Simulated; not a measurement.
# Hf_i (6-fold void) (+4) in a 96-atom cell of HfO2 (P2_1/c), part 2 of 2

How does the lattice of HfO2 (P2_1/c) respond to Hf_i (6-fold void) at charge +4, and which states lie at the filling edge? The model is a cell of 96 host atoms with 1 Hf put in.

Plane-wave PAW DFT, r2SCAN; relaxation and single points of a defect supercell at fixed charge in a uniform background.

So far: The structure; Relaxing the atoms, r2SCAN.

## 3. Single point on the relaxed structure

Level of this step: plane-wave PAW DFT, r2SCAN; single point of a charged defect supercell on the structure relaxed with r2SCAN; PAW set soft_1.

The relaxed structure is kept and the sampling changed to a 2×2×2 shifted mesh. This run also reports how far each state near the gap is spread.

The sampling is now a 2×2×2 shifted mesh.

Input file qp4.point/input.yaml:

```yaml
crystal:
  checkpoint: "../qp4.relax.run"
  host: checkpoint
total_charge: 4
basis:
  ecutwfc: 500
  xc_grid: 2
hamiltonian:
  xc: r2scan
  pseudopotentials: { kind: paw, paw: { folder: soft_1 } }
kpoints:
  mp_grid: { grid: [2, 2, 2], shift: [0.5, 0.5, 0.5] }
scf:
  occupations: { method: fermi_dirac, width: 0.01 }
  max_iter: 80
output:
  forces: true
  eigenvalues: true
  charged_corrections:
    epsilon: [[5.04, 0.0, 0.14], [0.0, 5.07, 0.0], [0.14, 0.0, 4.75]]
    static_epsilon: [[20.65, 0.0, 1.35], [0.0, 18.84, 0.0], [1.35, 0.0, 15.26]]
    defect_position: [0.460359, 0.238119, 0.001468]
  eigenstates: { localisation: true }
  populations: true
checkpoint:
  read: "../qp4.relax.run"
  write: "../qp4.point.run"
  compress: false
  write_wavefunctions: false
  write_every: 100000
```

Launch:

```bash
dft run input.yaml --threads 5 --pin off --max-ram 37683MiB --backend cuda --events-out ev --progress --plain --runs-dir out
```

Numbers of over 12 decimals in the logs are rounded to 6 here.

What it wrote:

```text
[...]
crystal.checkpoint: the structure is that of <dir>, a `relax` run, at its step 8: its result, under r2scan at a charge of 4 e; 97 atoms read, 0 with a starting moment; crystal.structure_sha256 for this input is
[...]
GPU FFT provider: cuFFT
GPU libraries: cuBLAS 13.8.2, cuFFT 12.4.0, cuSOLVER 12.3.4
Crystal: 97 atoms, lattice volume = 1107.655 Å³
Basis set: ecut = 500 eV, 28081 PW (Γ), exchange–correlation on 150×160×160 points (8 copies of the dense FFT grid, shifted against one another)
Bands: 743, of which v1, the nominal top of the filled ones, is band 619 counted from 1 (618 counted from 0)
Symmetry: 1 space group operations
[...]
k-points: 4 of 8 (time reversal used)
[...]
Stability of the state it starts from, as read at its close in the unpolarized treatment: not read negative (Ritz values of 1 − χ₀K, real part plus size of imaginary part, from 0.99 to 1.2, by its mixing steps under no symmetry)
[...]
GPU buffer pool allocated for 480000 grid points (all kernels)
[...]
SCF iter   4: F=-555863.987200 eV  HF=-555863.987200 eV  |F-HF|=1.93e-8  |Δ(HF+E_count)|=   1.96e-8  Δρ=1.94e-6  dr2=3.33e-8  dr2_τ=2.84e-9  ethr=8.08e-12  ⟨swp⟩=5.0  Hψ=10538  notcnv=0
SCF 1 converged in 4 iterations: F = -555863.987200 eV  dr2 = 3.33e-8
[...]
SCF converged after 4 iterations
Free energy (F): -555863.987200 eV
[...]
Internal energy: -555863.987200 eV  (E = F + TS)
E sigma→0 (E₀):  -555863.987200 eV
Fermi energy:    14.717226 eV
[...]
--- Forces (eV/Å), atoms counted from 1 ---
  atom   1  Hf     0.00462052    -0.00275877    -0.00163570
  atom   2  Hf    -0.00670853     0.00087696     0.00282017
  atom   3  Hf    -0.00337823    -0.00414167    -0.00911631
  [... 3 atoms left out ...]
  atom   7  O     -0.00126303    -0.00002655     0.00557577
  [... 2 atoms left out ...]
  atom  10  O      0.00257824    -0.00579330    -0.00020397
  [... 6 atoms left out ...]
  atom  17  O      0.00316753     0.00352235     0.00866405
  atom  18  O      0.00131276    -0.00147562    -0.00226612
  [... 4 atoms left out ...]
  atom  23  O     -0.00097999    -0.00863771     0.00531457
  [... 33 atoms left out ...]
  atom  57  O      0.00471076     0.00118270     0.00160684
  [... 3 atoms left out ...]
  atom  61  Hf    -0.00040842    -0.00114575    -0.00043896
  [... 10 atoms left out ...]
  atom  72  O      0.00078011    -0.00214031     0.00592629
  [... 24 atoms left out ...]
  atom  97  Hf     0.00405887     0.01046597     0.00434252
  max |Σ_I F_I| component: 1.27e-3 eV/Å
[...]
F Makov-Payne    = n/a  (the rows are of the electrons' constant alone; dft place-levels tells what screens the charge)
[...]
--- Band table (eV) ---
[...]
[... further k-points left out ...]
--- Löwdin populations: 97 sites ---
  site symbol       q [e]
     0     Hf     24.4623
     1     Hf     24.4582
     2     Hf     24.5693
  [... 3 atoms left out ...]
     6      O      6.6832
  [... 2 atoms left out ...]
     9      O      6.6754
  [... 6 atoms left out ...]
    16      O      6.7275
    17      O      6.7174
  [... 4 atoms left out ...]
    22      O      6.6414
  [... 33 atoms left out ...]
    56      O      6.6921
  [... 3 atoms left out ...]
    60     Hf     24.5253
  [... 10 atoms left out ...]
    71      O      6.6239
  [... 24 atoms left out ...]
    96     Hf     24.7198
  spilling = 0.002610 (of n_electrons = 1238.000000)
```

The job ended after 16 s (1 × NVIDIA H100 80GB HBM3 with 5 threads of AMD EPYC 7R13 (Zen 3), shared host; peak memory 4 GiB; 62 s of CPU time).

In the SCF lines HF is the Harris–Foulkes energy and dr2 the Hartree energy of the density residual, in eV; the loop may stop once dr2 is under the threshold and the program's other checks hold. Hψ counts applications of the Hamiltonian.

Under r2SCAN at a 2×2×2 shifted mesh the largest force component on this structure is 0.01 eV/Å.

States next to the filling edge at the first k-point, on the run's own zero (eigenstates.tsv). The participation number counts the atoms that a state is spread over, of 97; bands count from 0.

```tsv
spin	band	energy (eV)	occupation	participation	largest share on	share
both	613	12.522	2.00	42.4	O46	0.06
both	614	12.576	2.00	35.1	O35	0.09
both	615	12.613	2.00	44.0	O36	0.06
both	616	12.656	2.00	34.9	O81	0.07
both	617	12.838	2.00	29.8	O93	0.07
both	618	12.858	2.00	33.2	O36	0.06
both	619	16.570	0.00	7.4	Hf97	0.26
both	620	17.232	0.00	10.9	Hf97	0.21
both	621	17.816	0.00	37.9	Hf38	0.07
both	622	17.893	0.00	47.7	Hf28	0.05
both	623	17.976	0.00	55.9	Hf61	0.04
```

Under r2SCAN at the first k-point of a 2×2×2 shifted mesh, the highest filled state is spread over 33 of 97 atoms, and the lowest empty one, 3.71 eV above it, is spread over 7 of 97 atoms.

Löwdin populations of the atoms near the centre, and their excess over far atoms of the same element, which can also hold differences between inequivalent host sites (the log counts sites from 0):

```tsv
atom	distance from the centre (Å)	electrons	excess
Hf97	0.39	24.720	0.266
O57	1.81	6.692	0.018
O10	1.84	6.675	0.001
O72	2.04	6.624	-0.050
O23	2.13	6.641	-0.033
O7	2.21	6.683	0.009
Hf3	2.52	24.569	0.116
O17	2.61	6.727	0.053
```

From the caveats of place-levels on the r2SCAN run of this state at a 2×2×2 shifted mesh, each cut to its opening words:

- charge +4: it parts from the run at its places by a charge that spreads by about 2.6 Å along one vector (1.8 Å or more is wide), by its potential at epsilon [[5.04, 0, [...]
- charge +4: its alignment with the host at atomic sites is doubtful: the mean over the far sites moves by +0.0627 eV from their farther parts to their nearer, more than [...]

## 4. What came out

| Quantity | Value |
| --- | --- |
| charge | +4 |
| total moment | none, the run has no spin polarisation |
| energy gained in the first finished relaxation of this state as set up | 14.83 eV, from the start as set up |
| largest displacement from the places given at the start | 0.53 Å |
| neighbours of Hf97 | O 1.97, O 1.99, O 2.06, O 2.08, O 2.13, O 2.28 Å |
| highest filled state at the first k-point | spread over 33 of 97 atoms |
| lowest empty state at the first k-point | 3.71 eV above it, spread over 7 of 97 atoms |

At charge +4 the cell relaxes by 14.83 eV from its start (a figure that depends in part on that start) in its first finished relaxation; after the last one (r2SCAN) atoms stand up to 0.53 Å from the places given at the start; at the first k-point the highest filled state is spread over 33 of 97 atoms and the lowest empty one lies 3.71 eV above it. place-levels (r2SCAN) holds charge +4 at 0 μB, and puts (+4/+3) at 2.59 eV above the valence top, with a gap of 4.60 eV. The energy fell by 14.831 eV from the randomly displaced start; against the sites as typed, Hf3 ends farthest off, by 0.53 Å, once the mean shift is taken out. Against a neutral run at the same places, place-levels reads the difference in charge as wide (2.57 Å where it is widest against the cell, wide from 1.81 Å); the carrier so read can be that of either run. Limits: r2SCAN makes the gap too small and tends to spread out bound carriers; spin–orbit coupling, which can matter with heavy atoms, is left out.

[Logs are printed without paths, hosts, clocks, repeated set-up lines and the standing remarks that a program may print on its own settings, such as how far it seeks lower states.]

[Hosts, paths, dates, database ids (printed as entryN), source tags and the programs' standing remarks are cut or masked in the printed files.]

[A defect's name tells the site on which it was built; relaxed atoms can leave that site.]

[For some hosts the program warned that the k-mesh of the response run may be too coarse for force constants and the static dielectric constant; such warnings are not shown here.]
